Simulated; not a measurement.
# From LDA to G0W0: BiOBr (P4/nmm)

How far does one-shot GW move the LDA gap of BiOBr (P4/nmm)?

Program: an electronic-structure code. Level of theory: LDA, then G0W0 on it, plane waves, PAW. Results are calculated unless marked as measured.

Most raw output is cut from this account.

The database entry behind the starting cell differs from later determinations by our own check (0.1 to 0.3 % short, probably kX units), so it need not match the best structure at ambient conditions.

In doubt: masses and optical values from hybrid runs of this build are listed as unsure (in some of the runs), which bears on the screening that GW takes from such a start.

### Step 1. The structure

Symmetry: P4/nmm, No. 129, tetragonal system. Conventional cell: a = 3.916 Å, b = 3.916 Å, c = 8.077 Å, α = 90.00°, β = 90.00°, γ = 90.00°. Nearest to Bi lie 4 O at 2.32 Å and 4 Br at 3.18 Å. Br has 4 Bi at 3.18 Å nearest. O has 4 Bi at 2.32 Å nearest. Farther neighbours and most contacts between anions are not listed.

The cell and positions come from the Crystallography Open Database and are kept as given unless a step says otherwise. Spin-orbit coupling is left out unless a step names it. The default PAW set here is soft_2. Its files were made with PBE.

### Step 2. Bands along the symmetry lines

Levels along a band path and on the mesh show where this functional puts the band edges.

This step: DFT, LDA, plane waves, PAW.

The input, input.yaml:

```yaml
crystal:
  lattice:
    - [3.916, 0.0, 0.0]
    - [0.0, 3.916, 0.0]
    - [0.0, 0.0, 8.077]
  atoms:
    - { symbol: Bi, position: [0.0, 0.5, 0.154] }
    - { symbol: Bi, position: [0.5, 0.0, 0.846] }
    - { symbol: Br, position: [0.0, 0.5, 0.653] }
    - { symbol: Br, position: [0.5, 0.0, 0.347] }
    - { symbol: O, position: [0.0, 0.0, 0.0] }
    - { symbol: O, position: [0.5, 0.5, 0.0] }
kpoints:
  mp_grid: { grid: [6, 6, 4] }
  band_path:
    path:
      - [[0.0, 0.0, 0.0], [0.0, 0.5, 0.0], [0.5, 0.5, 0.0], [0.0, 0.0, 0.0], [0.0, 0.0, 0.5], [0.0, 0.5, 0.5], [0.5, 0.5, 0.5], [0.0, 0.0, 0.5]]
      - [[0.0, 0.5, 0.0], [0.0, 0.5, 0.5]]
      - [[0.5, 0.5, 0.0], [0.5, 0.5, 0.5]]
    npoints: 10
hamiltonian:
  xc: lda
scf:
  occupations: { method: fermi_dirac, width: 0.02 }
  n_extra_bands: 6
output:
  eigenvalues: true
  forces: true
  stress: true
  write_density: true
  write_potential: true
  elf: true
  volumetric_format: npy
```

The run is started by

```bash
$ dft run input.yaml --threads 3 --pin off --max-ram 64512MiB --backend cuda --events-out ev --progress --plain --runs-dir out --devices 1 --max-vram 24GiB  # rebuilt from the run's record
```

Elapsed: 2.9 s, on 1 × NVIDIA H100 80GB HBM3 (shared by 3 runs) with 3 threads of AMD EPYC 7R13 (Zen 3), shared host; peak memory 1 GiB; 3.7 s of CPU time.

Numbers from this step:

```
pressure             : -2.566 GPa
filled bands         : 28
gap                  : 2.039 eV
valence top at       : k = (0.000, 0.400, 0.500)
conduction bottom at : k = (0.000, 0.000, 0.400)
least direct gap     : 2.214 eV
```

Over mesh and path the gap is 2.039 eV, from k = (0.000, 0.400, 0.500) to k = (0.000, 0.000, 0.400). The least direct gap found is 2.214 eV, at k = (0.000, 0.000, 0.500). On the 6×6×4 mesh alone the same run gives 2.110 eV, so that mesh misses an edge of LDA: 2.110 − 2.039 = +0.071 eV.

Electronic bands along the path, in eV, zero at the top of the highest nominally filled band:

| point | band 25 | band 26 | band 27 | band 28 | band 29 | band 30 | band 31 | band 32 |
| --- | --- | --- | --- | --- | --- | --- | --- | --- |
| Γ | -1.06 | -0.79 | -0.79 | -0.72 | 2.23 | 3.14 | 4.82 | 4.82 |
| halfway | -0.64 | -0.58 | -0.34 | -0.16 | 3.78 | 4.04 | 4.11 | 4.59 |
| X | -0.55 | -0.55 | -0.16 | -0.16 | 4.22 | 4.22 | 4.76 | 4.76 |
| halfway | -0.97 | -0.97 | -0.97 | -0.97 | 3.91 | 3.91 | 4.83 | 4.83 |
| M | -1.07 | -1.07 | -0.80 | -0.80 | 3.23 | 3.23 | 4.98 | 4.98 |
| halfway | -0.88 | -0.52 | -0.40 | -0.37 | 3.35 | 4.37 | 4.74 | 4.77 |
| Γ | -1.06 | -0.79 | -0.79 | -0.72 | 2.23 | 3.14 | 4.82 | 4.82 |
| halfway | -1.09 | -0.60 | -0.60 | -0.45 | 2.10 | 2.77 | 4.73 | 4.73 |
| Z | -0.99 | -0.48 | -0.48 | -0.17 | 2.04 | 2.33 | 4.64 | 4.64 |
| halfway | -0.93 | -0.52 | -0.42 | -0.26 | 3.58 | 3.83 | 4.66 | 4.70 |
| R | -0.56 | -0.56 | -0.12 | -0.12 | 4.04 | 4.04 | 4.80 | 4.80 |
| halfway | -1.10 | -1.10 | -0.51 | -0.51 | 3.52 | 3.52 | 5.27 | 5.27 |
| A | -1.15 | -1.15 | -1.07 | -1.07 | 3.93 | 3.93 | 5.20 | 5.20 |
| halfway | -1.18 | -1.05 | -0.36 | -0.30 | 3.00 | 4.22 | 4.96 | 5.12 |
| Z | -0.99 | -0.48 | -0.48 | -0.17 | 2.04 | 2.33 | 4.64 | 4.64 |
| jump to X | -0.55 | -0.55 | -0.16 | -0.16 | 4.22 | 4.22 | 4.76 | 4.76 |
| halfway | -0.55 | -0.55 | -0.14 | -0.14 | 4.13 | 4.13 | 4.78 | 4.78 |
| R | -0.56 | -0.56 | -0.12 | -0.12 | 4.04 | 4.04 | 4.80 | 4.80 |
| jump to M | -1.07 | -1.07 | -0.80 | -0.80 | 3.23 | 3.23 | 4.98 | 4.98 |
| halfway | -1.07 | -1.07 | -0.97 | -0.97 | 3.55 | 3.55 | 5.09 | 5.09 |
| A | -1.15 | -1.15 | -1.07 | -1.07 | 3.93 | 3.93 | 5.20 | 5.20 |

ELF in the ac plane at fractional y = 0.000, with atoms of Bi and Br and O within 0.2 Å of it. It is the smooth field of the valence electrons, not physical close to the nuclei.

Ten even steps from '0' (0.01) to '9' (0.88), each cell a mean:
```
68852234323697
88633433432478
65324311133235
11134213134311
00145311245310
00135544554310
00024555543100
00001344321000
00000011100000
00000000000000
00000123210000
00014688763100
00258999997410
01489998999730
01699620389841
02699500179851
01689731489841
00379998998620
00136899886300
00012466542000
43100011100123
88631000001478
88862000003688
47872111114786
```
Columns run along a (3.9 Å), rows up along c (8.1 Å). Atoms in or near the plane, at fractional coordinates: Bi at (0.50, 0.85), Br at (0.50, 0.35), O at (0.00, 0.00).

Electrostatic potential energy in the ac plane at fractional y = 0.000, with atoms of Bi and Br and O within 0.2 Å of it. With pseudopotentials it is smooth inside the atoms' cores, unlike the true potential.

Ten even steps from '0' (-71 eV) to '9' (14 eV), each cell a mean:
```
34798776788864
67887422357887
99985100026899
99974000015899
99986200036899
99987533468999
99998877789999
99999999999999
99999999999999
99999999999999
99999999999999
99999999999999
99999988899999
99998643479999
99996200047999
99996100037999
99997310148999
99999754589999
99999988999999
99999999999999
99999999999999
88999999999998
45899999999975
24699988999853
```
Columns run along a (3.9 Å; values clipped at the 3rd and 97th percentile), rows up along c (8.1 Å). Atoms in or near the plane, at fractional coordinates: Bi at (0.50, 0.85), Br at (0.50, 0.35), O at (0.00, 0.00).

### Step 3. One-shot GW

G0W0 replaces the xc potential by a self-energy built once from the orbitals of the start. Levels are corrected in the window of bands that the input names, at points of the mesh.

This step: G0W0 on LDA, plane waves, PAW.

input.yaml, the sections that differ from step 2:

```yaml
kpoints:
  mp_grid: { grid: [4, 4, 2] }
scf:
  occupations: { method: fixed }
gw:
  n_empty_bands: 1111
  ecut_chi: 250.0
  qp_bands: [v2, c2]
  qp_kpoints: band_edges
  screening: { model: contour_deformation }
# crystal, hamiltonian: as in step 2
# output: removed
```

Run time: 57 s. Hardware: 1 × NVIDIA H100 80GB HBM3 (shared by 3 runs) with 3 threads; peak memory 3.9 GiB.

Numbers from this step:

| Quantity | Value |
| --- | --- |
| bands summed | 1139 |
| RPA ε∞ on this mesh (eigenvalues) | 5.565, 7.516, 7.516 |
| plane waves in the screening matrix | 1109 |
| q-points in the mesh | 32 |
| G0W0 gap over the corrected points | 3.285 eV |
| k of the valence top | 0, -0.5, -0.5 |
| k of the conduction bottom | 0, 0, -0.5 |
| starting gap on the mesh | 2.159 eV |
| Z at the valence top | 0.7527 |
| Z at the conduction bottom | 0.8045 |
| least direct G0W0 gap over the corrected points | 3.487 eV |

Over 10 of 12 irreducible mesh points the G0W0 gap is 3.285 eV, from k = (0.000, -0.500, -0.500) to k = (0.000, 0.000, -0.500). The LDA gap of this run on the mesh is 2.159 eV. The two states that bound the G0W0 gap lie that far apart at the start, so the correction of the gap is 3.285 − 2.159 = +1.126 eV. The start of this run differs from the step before in mesh (6×6×4 and 4×4×2).

Labels follow the order of the start: v1 is the top filled band, c1 the lowest empty one; levels that stay degenerate share a row, the window can cut a multiplet, doubted levels are not marked in this list, bands outside the window were not corrected, and the list may be a part of the corrected levels. The levels before and after the correction (eV, zero at the valence-band top of each column):

|  | conduction bottom | valence top |
| --- | --- | --- |
| Kohn-Sham | 2.16 | 0.00 |
| G0W0 | 3.29 | 0.00 |

|  | level | occupation | energy (eV) |
| --- | --- | --- | --- |
| Kohn-Sham | (0 0 -0.5) v2 | 2 | -0.354 |
| Kohn-Sham | (0 0 -0.5) v1 | 2 | -0.050 |
| Kohn-Sham | (0 0 -0.5) c1 | 0 | 2.159 |
| Kohn-Sham | (0 0 -0.5) c2 | 0 | 2.441 |
| Kohn-Sham | (0 -0.5 -0.5) v2-v1 | 2 | 0.000 |
| Kohn-Sham | (0 -0.5 -0.5) c1-c2 | 0 | 4.156 |
| G0W0 | (0 0 -0.5) v2 | 2 | -0.491 |
| G0W0 | (0 0 -0.5) v1 | 2 | -0.201 |
| G0W0 | (0 0 -0.5) c1 | 0 | 3.285 |
| G0W0 | (0 0 -0.5) c2 | 0 | 3.684 |
| G0W0 | (0 -0.5 -0.5) v2-v1 | 2 | 0.000 |
| G0W0 | (0 -0.5 -0.5) c1-c2 | 0 | 5.407 |

The parts of the quasiparticle energy for the two states that bound the G0W0 gap, in eV on the run's own scale (QP = start + Σx + Σc − Vxc, with Σc at the quasiparticle energy):

| edge | k | band | start | Σx | Σc | Vxc | Z | QP |
| --- | --- | --- | --- | --- | --- | --- | --- | --- |
| valence top | (0.000, -0.500, -0.500) | 27 | 7.175 | −21.085 | 2.174 | −18.197 | 0.753 | 6.460 |
| conduction bottom | (0.000, 0.000, -0.500) | 29 | 9.333 | −9.795 | −3.717 | −13.925 | 0.804 | 9.746 |

### Step 4. Spin-orbit coupling

This run has two-component orbitals with spin-orbit coupling.

This step: DFT, LDA with spin-orbit coupling, plane waves, PAW.

input.yaml, the sections that differ from step 3:

```yaml
kpoints:
  mp_grid: { grid: [6, 6, 4] }
  band_path:
    path:
      - [0.0, 0.0, 0.0]
      - [0.0, 0.5, 0.0]
      - [0.5, 0.5, 0.0]
      - [0.0, 0.0, 0.5]
      - [0.0, 0.5, 0.5]
      - [0.5, 0.5, 0.5]
      - [0.0, 0.4, 0.5]
      - [0.0, 0.0, 0.4]
    npoints: 1
scf:
  occupations: { method: fixed }
  n_extra_bands: 12
magnetization:
  noncollinear: true
  spin_orbit: true
output:
  eigenvalues: true
  forces: true
  stress: true
# crystal, hamiltonian: as in step 3
# gw: removed
```

Elapsed: 5.2 s, on 1 × NVIDIA H100 80GB HBM3 (shared by 3 runs) with 3 threads; peak memory 1 GiB.

This step gave:

| Property | Result |
| --- | --- |
| pressure | -2.166 GPa |
| gap | 1.698 eV |
| valence top at | k = (0.000, 0.400, 0.500) |
| conduction bottom at | k = (0.000, 0.000, 0.400) |
| least direct gap | 1.838 eV |

Over mesh and listed points the gap is 1.698 eV, from k = (0.000, 0.400, 0.500) to k = (0.000, 0.000, 0.400). The least direct gap found is 1.838 eV, at k = (0.000, 0.000, 0.500). On the 6×6×4 mesh alone the same run gives 1.786 eV, so that mesh misses an edge of LDA+SOC: 1.786 − 1.698 = +0.088 eV. LDA+SOC against LDA: 1.698 − 2.039 = −0.341 eV, with the same mesh, set of files (read in its fully relativistic form for the spin-orbit run) and cutoff, and both edges at the same k points. The spin-orbit run sees mesh and listed points alone, so its gap is an upper bound: the coupling can move an edge off these points, and the change over the zone, its sign included where it is small, is not known.

### Step 5. The runs together

Each gap is the least one over the points named; times are wall times on shared hosts, not benchmarks. A G0W0 time includes the run's own self-consistent start. Runs with listed points see these and the mesh alone, so an edge that moves elsewhere is missed. Rows marked * are further runs, not shown as steps, whose inputs differ from the G0W0 step on the same start in the columns given; solver thresholds can differ too.

| level | mesh | files, cutoff | bands summed, screening | points | gap (eV) | valence top | conduction bottom | least direct gap (eV) | time |
| --- | --- | --- | --- | --- | --- | --- | --- | --- | --- |
| LDA | 6×6×4 | soft_2 PAW, 420 eV | - | mesh and path | 2.039 | (0.000, 0.400, 0.500) | (0.000, 0.000, 0.400) | 2.214 | 2.9 s |
| LDA+SOC | 6×6×4 | soft_2 PAW, 420 eV | - | mesh and listed points | 1.698 | (0.000, 0.400, 0.500) | (0.000, 0.000, 0.400) | 1.838 | 5.2 s |
| G0W0@LDA* | 4×4×2 | soft_2 PAW, 420 eV | 210, 75 eV | 10 of 12 irreducible mesh points | 3.028 | (0.000, -0.500, 0.000) | (0.000, 0.000, -0.500) | 3.276 | 7.2 s |
| G0W0@LDA* | 4×4×2 | soft_2 PAW, 420 eV | 544, 150 eV | 10 of 12 irreducible mesh points | 3.197 | (0.000, -0.500, -0.500) | (0.000, 0.000, -0.500) | 3.428 | 15 s |
| G0W0@LDA | 4×4×2 | soft_2 PAW, 420 eV | 1139, 250 eV | 10 of 12 irreducible mesh points | 3.285 | (0.000, -0.500, -0.500) | (0.000, 0.000, -0.500) | 3.487 | 57 s |
| G0W0@LDA* | 4×4×2 | soft_2 PAW, 420 eV | 1139, 250 eV, plasmon pole | 10 of 12 irreducible mesh points | 3.259 | (0.000, -0.500, -0.500) | (0.000, 0.000, -0.500) | 3.530 | 73 s |

### Step 6. What came out

```json
{
  "LDA gap over mesh and path": "2.039 eV, from k = (0.000, 0.400, 0.500) to k = (0.000, 0.000, 0.400)",
  "G0W0@LDA gap over 10 of 12 irreducible mesh points": "3.285 eV, from k = (0.000, -0.500, -0.500) to k = (0.000, 0.000, -0.500)",
  "LDA+SOC gap over mesh and listed points": "1.698 eV",
  "GW settings": "4×4×2 mesh, 1111 empty bands, screening to 250 eV",
  "known limits": "finite bands, screening cutoff and k mesh; no spin-orbit coupling in G0W0"
}
```

In words: Over 10 of 12 irreducible mesh points the G0W0 gap is 3.285 eV, from k = (0.000, -0.500, -0.500) to k = (0.000, 0.000, -0.500). The LDA gap of this run on the mesh is 2.159 eV. The two states that bound the G0W0 gap lie that far apart at the start, so the correction of the gap is 3.285 − 2.159 = +1.126 eV. The valence state moves by 6.460 − 7.175 = −0.715 eV and the conduction state by 9.746 − 9.333 = +0.413 eV, on the run's own scale; how far single levels stand from their limit in bands is not shown. Over mesh and path, LDA puts the valence top at k = (0.000, 0.400, 0.500) and conduction bottom at k = (0.000, 0.000, 0.400), where no G0W0 correction was computed. The G0W0 gap over the whole zone is therefore not known from this run; at its settings it can only be equal to or under the 3.285 eV found, and no correction is carried over from another point. For the start itself the gap is 2.039 eV over mesh and path and 2.159 eV on the mesh of the G0W0 run, in runs that differ in mesh (6×6×4 and 4×4×2). From 210 bands and 75 eV to 1139 bands and 250 eV the gap moves by 3.285 − 3.028 = +0.257 eV (rung by rung 3.028, 3.197, 3.285 eV); bands and screening cutoff rise together, so their parts are not told apart. The states that bound the gap change along the series, so no limit is drawn and it is not known. With the plasmon pole model in place of the contour deformation model and all else as in the G0W0@LDA row with 1139 bands, the gap differs by 3.259 − 3.285 = −0.026 eV. G0W0 on other starts in this series, not shown as steps and not all at these settings: 3.492 eV on r2SCAN (4×4×2, soft_2 PAW, 1139 bands, 250 eV) and 3.753 eV on HSE06 (4×4×2, soft_2 PAW, 1139 bands, 250 eV). LDA+SOC against LDA: 1.698 − 2.039 = −0.341 eV, with the same mesh, set of files (read in its fully relativistic form for the spin-orbit run) and cutoff, and both edges at the same k points. The spin-orbit run sees mesh and listed points alone, so its gap is an upper bound: the coupling can move an edge off these points, and the change over the zone, its sign included where it is small, is not known. What spin-orbit coupling does to the G0W0 levels was not computed, so no sum with the G0W0 gap is formed. The G0W0 runs are scalar-relativistic. No pair of G0W0 runs that differ in the mesh alone is shown (4×4×2 is a supercell whose nearest images lie 16 Å apart), so the error from the mesh is not known here. G0W0@LDA runs of this series with other atomic data on the same mesh, not shown as steps, give 3.319 eV (hard PAW, 930 eV, 1693 bands, screening to 325 eV); where bands and cutoffs differ too, the part of the files is not isolated.

[Paths, hosts, dates, memory and timing lines, banners, echoed tables and standing remarks are left out of the program output.]

[Logs are printed without paths, hosts, clocks, repeated set-up lines and the standing remarks that a program may print on its own settings, such as how far it seeks lower states.]

[Runs of the session that timed out or met a known fault of the program may be left out.]

[Cells called generated may have been cut or substituted from an entry of the Crystallography Open Database or the Materials Project.]

[Hosts, paths, dates, database ids (printed as entryN), source tags and the programs' standing remarks are cut or masked in the printed files.]

[Where an RPA ε∞ is given, it is that of the G0W0 mesh and is not shown converged in it. Names of k-points follow the symmetry that the program found, which can be lower than the space group named. Band edges on a path are those of the sampled points; other points can move an edge, and change direct to indirect where valleys lie close.]

[Hybrid gaps are those of their k-mesh and are not shown converged in it.]
